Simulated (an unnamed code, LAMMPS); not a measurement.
**Amorphous 64SiO2-25Y2O3-11Al2O3 (mol %) (164 atoms): cheaper and dearer calculations compared**

Aim: see how far forces, energy, pressure and gap of amorphous 64SiO2-25Y2O3-11Al2O3 (mol %) (164 atoms) move when the settings change, and what each change costs. A setting counts as converged where the r.m.s. difference of forces stays under 1 % of the r.m.s. force.

Calculated with the unnamed code; Kohn-Sham DFT, PBE, PAW (set soft_2), plane waves.

### Step 1. Set-up

The cell holds 164 atoms: 28 Si, 22 Y, 10 Al and 104 O. Its edges and angles: a = 13.108 Å, b = 13.108 Å, c = 13.108 Å, α = 90.0°, β = 90.0°, γ = 90.0°. 164 atoms (28 Si, 22 Er, 10 Al, 104 O) placed at random at 4.5 g/cm³, melted at 5000 K for 10 ps at fixed volume with the Morse and Coulomb pair potential with partial charges (Pedone, Malavasi, Menziani, Cormack and Segre, J. Phys. Chem. B 110, 11780 (2006)). Quenched from 5000 K to 300 K at 30 K/ps and fixed volume, held 10 ps at zero pressure, then minimised at fixed cell. Then Er was replaced by Y and the cell scaled by 1.01 (the potential has no terms for the new elements, so the cell is a start for a DFT relaxation).

Before any run, some limits are plain. The quench rate of 30 K/ps is orders of magnitude faster than experiment, which tends to freeze in extra defects. The starting topology of bonds comes from the classical model, and needn't be the one that DFT or experiment would give. The Brillouin zone is sampled at Γ only, in a cell whose shortest periodic width is 13 Å.

### Step 2. The classical run that made the cell

A classical potential makes the cell.

This step: classical MD, Morse and Coulomb pair potential with partial charges (Pedone, Malavasi, Menziani, Cormack and Segre, J. Phys. Chem. B 110, 11780 (2006)) (LAMMPS 22 Jul 2025 - Update 4).

The input, in.lmp:

```
# melt-quench of Si28Er22Al10O104
units metal
atom_style charge
boundary p p p
region box block 0 13.3129 0 13.3129 0 13.3129
create_box 4 box
mass 1 28.0850   # Si
mass 2 167.2590   # Er
mass 3 26.9815   # Al
mass 4 15.9990   # O
create_atoms 1 random 28 422297 NULL overlap 1.5 maxtry 2000
create_atoms 2 random 22 422304 NULL overlap 1.5 maxtry 2000
create_atoms 3 random 10 422311 NULL overlap 1.5 maxtry 2000
create_atoms 4 random 104 422318 NULL overlap 1.5 maxtry 2000
pair_style hybrid/overlay pedone 5.5 coul/long 8.0
pair_coeff * * coul/long
pair_coeff 1 4 pedone 0.340554 2.006700 2.100000 1   # Si-O
pair_coeff 2 4 pedone 0.040448 2.294078 2.837722 3   # Er-O
pair_coeff 3 4 pedone 0.361581 1.900442 2.164818 0.9   # Al-O
pair_coeff 4 4 pedone 0.042395 1.379316 3.618701 22   # O-O
set type 1 charge 2.4
set type 2 charge 1.8
set type 3 charge 1.8
set type 4 charge -1.2
kspace_style pppm 1.0e-4
neigh_modify delay 0 every 1 check yes
thermo_style custom step time temp pe press density
thermo_modify norm yes
timestep 0.002
thermo 100
min_style cg
minimize 1e-4 1e-4 200 2000
reset_timestep 0
velocity all create 5000 422298 mom yes dist gaussian
# [... 14 lines left out ...]
thermo 1666
fix md all npt temp 300 300 0.2 iso 0 0 2
run 5000 post no
unfix md
thermo 100
min_style cg
minimize 0 1e-3 2000 20000
write_dump all custom glass.dump id type xs ys zs modify sort id
```

Started as:

```bash
lmp -in in.lmp -log none -nocite
```

Numbers of over 12 decimals in the logs are rounded to 6 here.

The log of the run:

```text
LAMMPS (22 Jul 2025 - Update 4)
Created orthogonal box = (0 0 0) to (13.3129 13.3129 13.3129)
Created 28 atoms
Created 22 atoms
Created 10 atoms
Created 104 atoms
PPPM initialization ...
  G vector (1/distance) = 0.38455075
  grid = 15 15 15
  estimated relative force accuracy = 5.1709142e-05
   Step          Time           Temp          PotEng         Press         Density
         0   0              0             -3.7964293      609466.98      4.5039826
       100   0.2            0             -14.579112     -18438.77       4.5039826
Minimization stats:
  Stopping criterion = energy tolerance
[... 37 lines left out ...]
     88298   176.596        315.60784     -14.737303      3051.6992      4.8718479
     89333   178.666        296.71422     -14.738881      1930.7234      4.8620235
   Step          Time           Temp          PotEng         Press         Density
     89333   178.666        296.71422     -14.738882      1929.7063      4.8620235
     89351   178.702        296.71422     -14.774786      4083.9322      4.8620235
Minimization stats:
  Stopping criterion = linesearch alpha is zero
  Energy initial, next-to-last, final =
     -14.7388821017574  -14.7747862525423  -14.7747862525423
  Force two-norm initial, final = 15.528416 0.52978384
  Iterations, force evaluations = 18 69
```

### Step 3. Plane-wave single point

The first run fixes the reference, at a cutoff of 420 eV.

The input, input.yaml:

```yaml
crystal:
  lattice:
    - [13.10752, 0.0, 0.0]
    - [0.0, 13.10752, 0.0]
    - [0.0, 0.0, 13.10752]
  atoms:
    - { symbol: Si, position: [0.18334, 0.1532, 0.70292] }
    - { symbol: Si, position: [0.45595, 0.08447, 0.99031] }
    - { symbol: Si, position: [0.89561, 0.61822, 0.62064] }
    - { symbol: Si, position: [0.39572, 0.47898, 0.58614] }
    - { symbol: Si, position: [0.99748, 0.29303, 0.48566] }
    - { symbol: Si, position: [0.76005, 0.38195, 0.88927] }
    - { symbol: Si, position: [0.68018, 0.08838, 0.17639] }
    - { symbol: Si, position: [0.96172, 0.03418, 0.94176] }
    - { symbol: Si, position: [0.77967, 0.00379, 0.65756] }
    - { symbol: Si, position: [0.23447, 0.07123, 0.92408] }
    - { symbol: Si, position: [0.33166, 0.86137, 0.66728] }
    - { symbol: Si, position: [0.37796, 0.12813, 0.4331] }
    - { symbol: Si, position: [0.35432, 0.58641, 0.97594] }
    - { symbol: Si, position: [0.99829, 0.69849, 0.26816] }
    - { symbol: Si, position: [0.2079, 0.9411, 0.24636] }
    - { symbol: Si, position: [0.4579, 0.84207, 0.02053] }
    - { symbol: Si, position: [0.01906, 0.79918, 0.88592] }
    - { symbol: Si, position: [0.26873, 0.80518, 0.43176] }
    - { symbol: Si, position: [0.19146, 0.56179, 0.28432] }
    - { symbol: Si, position: [0.65386, 0.81216, 0.63054] }
    - { symbol: Si, position: [0.41361, 0.64765, 0.75203] }
    - { symbol: Si, position: [0.70583, 0.10148, 0.45494] }
    - { symbol: Si, position: [0.50366, 0.3022, 0.70251] }
    - { symbol: Si, position: [0.99306, 0.3865, 0.97092] }
    - { symbol: Si, position: [0.62811, 0.79817, 0.87872] }
    - { symbol: Si, position: [0.65511, 0.67645, 0.27837] }
    - { symbol: Si, position: [0.17296, 0.36212, 0.80241] }
    - { symbol: Si, position: [0.22936, 0.36006, 0.18818] }
    - { symbol: "Y", position: [0.40048, 0.7091, 0.19904] }
    - { symbol: "Y", position: [0.09556, 0.03725, 0.44431] }
    - { symbol: "Y", position: [0.95403, 0.18824, 0.71979] }
    - { symbol: "Y", position: [0.60077, 0.54122, 0.06841] }
    [... 126 atom lines left out ...]
    - { symbol: O, position: [0.7894, 0.05563, 0.22128] }
    - { symbol: O, position: [0.11246, 0.32582, 0.51332] }
    - { symbol: O, position: [0.92754, 0.74213, 0.93535] }
    - { symbol: O, position: [0.90841, 0.72366, 0.55483] }
    - { symbol: O, position: [0.59069, 0.32112, 0.60791] }
    - { symbol: O, position: [0.49271, 0.91846, 0.36879] }
kpoints:
  mp_grid: { grid: [1, 1, 1] }
hamiltonian:
  xc: pbe
scf:
  occupations: { method: fixed }
output:
  forces: true
  stress: true
  populations: true
  dos:
    method: { smearing: { sigma: 0.15 } }
    de: 0.1
    projected: { site_lists: { Al: [Al], O: [O], Si: [Si], "Y": ["Y"] } }
  eigenvalues: true
  write_density: true
  write_potential: true
  volumetric_format: npy
```

Started as:

```bash
dft run input.yaml --threads 4 --pin off --max-ram 15872MiB --backend cpu --events-out ev --progress --plain --runs-dir out
```

The log of the run:

```text
Engine: dft, x86_64-unknown-linux-gnu
Pseudopotentials: kind: paw
Pseudopotential: Si, paw, valence charge 4, recommended cutoff 420 eV (normal), Si.paw
Pseudopotential: Y, paw, valence charge 11, recommended cutoff 420 eV (normal), Y.paw
Pseudopotential: Al, paw, valence charge 3, recommended cutoff 420 eV (normal), Al.paw
Pseudopotential: O, paw, valence charge 6, recommended cutoff 420 eV (normal), O.paw
[... 5 lines on functional and potentials left out ...]
Crystal: 164 atoms, lattice volume = 2251.965 Å³
Basis set: ecut = 420 eV, 43819 PW (Γ), exchange–correlation on 180×180×180 points (8 copies of the dense FFT grid, shifted against one another)
Bands: 668, of which v1, the nominal top of the filled ones, is band 504 counted from 1 (503 counted from 0)
Symmetry: 1 space group operations
Space group: P1 (ITA 1), of the structure as read, at distance tolerance 1.3e-4 Å
k-points: 1
[... 9 lines on functional and potentials left out ...]
Initial density: superposition of atomic densities (neutral atoms: chi_scale 0, normalization atom), corrected by the library's trained network
Initial wavefunctions: pseudopotential atomic-orbital guess
Functional: x = pbe(κ = 0.804, μ = 0.219515), c = pbe(β = 0.066725)
SCF iter   1: F=—  HF=-167090.738597 eV  |F-HF|=—  |Δ(HF+E_count)|=         —  Δρ=2.32e-3  dr2=1.74e-1  ethr=1.77e-3  ⟨swp⟩=5.0  Hψ=2249  notcnv=0  defer=159
preconditioner: auto → Resta (q_TF=auto, 2.386 Å⁻¹)  ε∞=3.5  [insulator: Δε(μ)=2.873 eV  Ē_g=15.414 eV  n_scr=484 (ndim 8)  ℏωp=24.3 eV  f_vac=0.102  ε∞_Penn≈3.5]
SCF iter   2: F=—  HF=-167090.731783 eV  |F-HF|=—  |Δ(HF+E_count)|=   6.81e-3  Δρ=1.28e-3  dr2=4.32e-2  ethr=1.72e-5  ⟨swp⟩=2.0  Hψ=1248  notcnv=0  defer=162
SCF iter   3: F=—  HF=-167090.735686 eV  |F-HF|=—  |Δ(HF+E_count)|=   3.90e-3  Δρ=6.59e-4  dr2=1.24e-2  ethr=4.28e-6  ⟨swp⟩=3.0  Hψ=885  notcnv=0  defer=162
SCF iter   4: F=—  HF=-167090.735088 eV  |F-HF|=—  |Δ(HF+E_count)|=   5.98e-4  Δρ=1.99e-4  dr2=1.07e-3  ethr=1.23e-6  ⟨swp⟩=3.0  Hψ=884  notcnv=0  defer=162
SCF iter   5: F=—  HF=-167090.735253 eV  |F-HF|=—  |Δ(HF+E_count)|=   1.65e-4  Δρ=1.52e-4  dr2=4.66e-4  ethr=1.07e-7  ⟨swp⟩=2.0  Hψ=919  notcnv=0  defer=162
SCF iter   6: F=—  HF=-167090.735260 eV  |F-HF|=—  |Δ(HF+E_count)|=   7.08e-6  Δρ=4.53e-5  dr2=4.84e-5  ethr=4.62e-8  ⟨swp⟩=2.0  Hψ=822  notcnv=0  defer=161
SCF iter   7: F=—  HF=-167090.736962 eV  |F-HF|=—  |Δ(HF+E_count)|=   1.70e-3  Δρ=2.03e-5  dr2=8.84e-6  ethr=4.80e-9  ⟨swp⟩=2.0  Hψ=1160  notcnv=0  defer=160
SCF iter   8: F=—  HF=-167090.736965 eV  |F-HF|=—  |Δ(HF+E_count)|=   3.33e-6  Δρ=9.42e-6  dr2=1.99e-6  ethr=8.77e-10  ⟨swp⟩=2.0  Hψ=918  notcnv=0  defer=160
SCF iter   9: F=—  HF=-167090.736966 eV  |F-HF|=—  |Δ(HF+E_count)|=   1.09e-6  Δρ=3.31e-6  dr2=2.75e-7  ethr=1.97e-10  ⟨swp⟩=2.0  Hψ=840  notcnv=0  defer=160
SCF iter  10: F=-167090.736967 eV  HF=-167090.736967 eV  |F-HF|=1.31e-8  |Δ(HF+E_count)|=   1.49e-7  Δρ=1.94e-6  dr2=8.10e-8  ethr=9.92e-12  ⟨swp⟩=22.0  Hψ=5845  notcnv=0
SCF 1 converged in 10 iterations: F = -167090.736967 eV  dr2 = 8.10e-8
  greatest PAW one-centre occupation: 0.994 electrons in one spin orbital (limit 2), on the Y atom at site 32 (counted from 0), in its partial waves of l = 0
SCF converged after 10 iterations
Free energy (F): -167090.736967 eV
Harris-Foulkes:  -167090.736967 eV  (|F-HF|=1.31e-8)
Internal energy: -167090.736967 eV  (E = F + TS)
E sigma→0 (E₀):  -167090.736967 eV
Fermi energy:    5.683817 eV
--- Per-component energies (eV) ---
  E_band       = -4931.217760
  E_kinetic    = 26711.135929
  E_local      = -65158.842388  (includes V_loc(G=0)·N_el)
  E_nonlocal   = 6857.892761
  E_hartree    = 23819.269884
  E_xc         = -13538.536196
  E_vxc        = -15911.790182  (∫ρ·V_xc dr)
  E_paw        = -97697.161355  (= ΣΔE_a)
  E_vpaw       = -5068.409912  (= ΣTr[D̂ρ^β])
  E_aug_tail   = 0.262642  (compensation charges beyond the density's cutoff)
  E_ewald      = -48084.758244
  E_smearing   = -0.000000  (= −TS)
  E_closure    = -0.000000  (closes the sum)
  Σ components = -167090.736967   (vs F -167090.736967, Δ=0.00e0)
--- Forces (eV/Å), atoms counted from 1 ---
  atom   1  Si     0.12112476    -0.52224385     1.40527055
  atom   2  Si    -1.47805955    -1.16828999     1.05188634
  atom   3  Si     0.21176471    -0.01461266    -0.12750130
  atom   4  Si     1.92832471     0.29819101     0.51771515
  atom   5  Si    -0.50877768     0.46170224    -0.35045380
  atom   6  Si     0.08984380     0.87752416    -0.39484987
  atom   7  Si     0.58163697    -0.88811079     0.50638745
  atom   8  Si     0.07906735    -0.79311700     0.01392064
  atom   9  Si    -0.30681875    -0.47556482    -0.74869120
  atom  10  Si    -0.12524509    -1.21750033     0.73156049
  atom  11  Si    -0.83703256    -0.14479020    -1.41897588
  atom  12  Si    -0.56481672     0.15733286    -0.77910240
  atom  13  Si     0.43521313    -0.97442102    -0.19318363
  atom  14  Si     0.48560263    -1.01142116    -0.34472073
[...]
atom 163  O      0.46832449     0.23555526    -0.11017498
  atom 164  O     -0.06528966    -0.02458114    -1.15244678
  max |Σ_I F_I| component: 5.74e-5 eV/Å
--- Stress (GPa, compression-positive) ---
        1.707194      -0.067717      -0.818494
       -0.067723       4.025543       1.207719
       -0.818494       1.207721      -0.070990
  P = ⅓ Tr σ = 1.8872 GPa (18.872 kbar)
--- Band table (eV) ---
  k-point 0: bands = ["-36.6254", "-36.4408", "-36.2536", "-36.2012", [... 652 levels ...], "14.1561", "14.1601", "14.2057", "14.2305", "14.2422", "14.2840", "14.3100", "14.3205", "14.3943", "14.4100", "14.4330", "14.4448"]
--- Löwdin populations: 164 sites ---
  site symbol       q [e]
     0     Si      2.2853
     1     Si      2.2403
     2     Si      2.3420
[...]
163      O      6.8778
  spilling = 0.008711 (of n_electrons = 1008.000000)
```

Wall time 56 s (4 threads of Intel Xeon Platinum 8488C (Sapphire Rapids), shared host); peak memory 3.9 GiB.

Reading the cycles: dr2 is the Hartree energy of the density residual (eV), the measure of convergence; HF is the Harris–Foulkes estimate of the energy, which meets the free energy F at convergence.

Numbers from this run:

- free energy: -167090.7370 eV
- free energy per atom: -1018.8460 eV/atom
- SCF cycles: 10
- pressure: 1.887 GPa
- r.m.s. force component: 0.743 eV/Å
- longest force: 2.534 eV/Å
- Fermi energy: 5.684 eV
- gap (highest filled to lowest empty level): 2.803 eV
- spilling of the projection: 0.008711

The r.m.s. force component of 0.74 eV/Å and the pressure of 1.9 GPa set the scale for the differences below.

### Step 4. Functional revPBE

This functional strengthens the gradient correction of exchange, which tends to weaken binding against PBE.

This step: Kohn-Sham DFT, revPBE, PAW (set soft_2), plane waves (unnamed code).

input.yaml, the sections that differ from step 3:

```yaml
hamiltonian:
  xc: revpbe
output:
  forces: true
  stress: true
  populations: true
  dos:
    method: { smearing: { sigma: 0.1 } }
    de: 0.1
    projected: { site_lists: { Al: [Al], O: [O], Si: [Si], "Y": ["Y"] } }
  eigenvalues: true
# crystal, kpoints, scf: as in step 3
```

The log of the run:

```text
[...]
Crystal: 164 atoms, lattice volume = 2251.965 Å³
Basis set: ecut = 420 eV, 43819 PW (Γ), exchange–correlation on 180×180×180 points (8 copies of the dense FFT grid, shifted against one another)
Bands: 668, of which v1, the nominal top of the filled ones, is band 504 counted from 1 (503 counted from 0)
Symmetry: 1 space group operations
[...]
k-points: 1
[...]
SCF iter   1: F=—  HF=-167410.448696 eV  |F-HF|=—  |Δ(HF+E_count)|=         —  Δρ=3.77e-3  dr2=3.84e-1  ethr=1.77e-3  ⟨swp⟩=6.0  Hψ=2727  notcnv=0  defer=159
[...]
SCF iter   9: F=—  HF=-167410.379569 eV  |F-HF|=—  |Δ(HF+E_count)|=   2.85e-6  Δρ=6.65e-6  dr2=8.87e-7  ethr=2.00e-10  ⟨swp⟩=2.0  Hψ=980  notcnv=0  defer=161
SCF iter  10: F=-167410.379569 eV  HF=-167410.379569 eV  |F-HF|=6.94e-8  |Δ(HF+E_count)|=   2.10e-7  Δρ=1.61e-6  dr2=5.62e-8  ethr=9.92e-12  ⟨swp⟩=17.0  Hψ=4011  notcnv=0
SCF 1 converged in 10 iterations: F = -167410.379569 eV  dr2 = 5.62e-8
[...]
SCF converged after 10 iterations
Free energy (F): -167410.379569 eV
[...]
Internal energy: -167410.379569 eV  (E = F + TS)
E sigma→0 (E₀):  -167410.379569 eV
Fermi energy:    5.826784 eV
[...]
Σ components = -167410.379569   (vs F -167410.379569, Δ=0.00e0)
--- Forces (eV/Å), atoms counted from 1 ---
  atom   1  Si     0.12070186    -0.52706880     1.43130227
  atom   2  Si    -1.48586144    -1.15795837     1.07054789
  atom   3  Si     0.21743847    -0.01998654    -0.12461148
  atom   4  Si     1.95322608     0.31359052     0.51881397
[...]
atom 164  O     -0.12639208    -0.06046125    -1.21414476
  max |Σ_I F_I| component: 1.64e-4 eV/Å
--- Stress (GPa, compression-positive) ---
        4.195040      -0.066296      -0.853047
       -0.066303       6.521611       1.186183
       -0.853048       1.186186       2.416824
  P = ⅓ Tr σ = 4.3778 GPa (43.778 kbar)
--- Band table (eV) ---
[...]
--- Löwdin populations: 164 sites ---
  site symbol       q [e]
     0     Si      2.2738
     1     Si      2.2277
     2     Si      2.3305
[...]
163      O      6.8880
  spilling = 0.008698 (of n_electrons = 1008.000000)
```

The job ended after 43 s (4 threads; peak memory 3.9 GiB).

Forces differ from the reference by 39 meV/Å r.m.s., 5.3 % of their size; the pressure by +2.5 GPa and the gap by +0.087 eV.

### Step 5. Functional r2SCAN (500 eV)

The meta-GGA r2SCAN uses the kinetic energy density as well as the density and its gradient. Besides, the cutoff goes from 420 to 500 eV.

This step: Kohn-Sham DFT, r2SCAN, PAW (set soft_2), plane waves (unnamed code).

input.yaml: that of step 4 with these lines changed.

```diff
@@ -10,3 +10,3 @@
 hamiltonian:
-  xc: revpbe
+  xc: r2scan
 scf:
@@ -16,3 +16,3 @@
   stress: true
-  populations: true
+  populations: intrinsic
   dos:
```

The log of the run:

```text
[...]
Crystal: 164 atoms, lattice volume = 2251.965 Å³
Basis set: ecut = 500 eV, 57363 PW (Γ), exchange–correlation on 384×384×384 points (64 copies of the dense FFT grid, shifted against one another)
Bands: 668, of which v1, the nominal top of the filled ones, is band 504 counted from 1 (503 counted from 0)
Symmetry: 1 space group operations
[...]
k-points: 1
[...]
SCF iter   1: F=—  HF=-167599.596970 eV  |F-HF|=—  |Δ(HF+E_count)|=         —  Δρ=8.64e-3  dr2=2.01e0  dr2_τ=1.13e1  ethr=1.77e-3  ⟨swp⟩=6.0  Hψ=2734  notcnv=0  defer=159
[...]
SCF iter   9: F=—  HF=-167603.768951 eV  |F-HF|=—  |Δ(HF+E_count)|=   1.73e-8  Δρ=4.43e-6  dr2=4.50e-7  dr2_τ=4.96e-8  ethr=4.34e-10  ⟨swp⟩=2.0  Hψ=925  notcnv=0  defer=160
SCF iter  10: F=-167603.768951 eV  HF=-167603.768951 eV  |F-HF|=4.57e-8  |Δ(HF+E_count)|=   9.99e-8  Δρ=1.75e-6  dr2=7.44e-8  dr2_τ=8.07e-9  ethr=9.92e-12  ⟨swp⟩=16.0  Hψ=4099  notcnv=0
SCF 1 converged in 10 iterations: F = -167603.768951 eV  dr2 = 7.44e-8
[...]
SCF converged after 10 iterations
Free energy (F): -167603.768951 eV
[...]
Internal energy: -167603.768951 eV  (E = F + TS)
E sigma→0 (E₀):  -167603.768951 eV
Fermi energy:    5.322919 eV
[...]
Σ components = -167603.768951   (vs F -167603.768951, Δ=0.00e0)
--- Forces (eV/Å), atoms counted from 1 ---
  atom   1  Si     0.13489545    -0.56548073     1.40386047
  atom   2  Si    -1.55533682    -1.26184368     1.04630203
  atom   3  Si     0.16170691    -0.00259320    -0.15922664
  atom   4  Si     1.93780237     0.27054984     0.49479600
[...]
atom 164  O      0.09641577     0.02176525    -1.02799008
  max |Σ_I F_I| component: 3.11e-5 eV/Å
--- Stress (GPa, compression-positive) ---
       -2.313633      -0.051130      -0.806696
       -0.051141       0.124721       1.365888
       -0.806692       1.365891      -4.276431
  P = ⅓ Tr σ = -2.1551 GPa (-21.551 kbar)
--- Band table (eV) ---
[...]
--- intrinsic populations: 164 sites ---
  site symbol       q [e]
     0     Si      2.2358
     1     Si      2.1881
     2     Si      2.2922
[...]
163      O      6.9857
  spilling = -0.000000 (of n_electrons = 1008.000000)
```

It took 1.8 min on 4 threads; peak memory 7 GiB; 6.8 min of CPU time.

Forces differ from the reference by 152 meV/Å r.m.s., 20 % of their size; the pressure by -4.0 GPa and the gap by +0.45 eV. It took 1.8 min and 10 cycles; the reference's time can't be set against it, since the two runs asked for unlike analyses.

(Part 1 of 3 ends here.)

[Logs are printed without paths, hosts, clocks, repeated set-up lines and the standing remarks that a program may print on its own settings, such as how far it seeks lower states.]

[Hosts, paths, dates, database ids (printed as entryN), source tags and the programs' standing remarks are cut or masked in the printed files.]
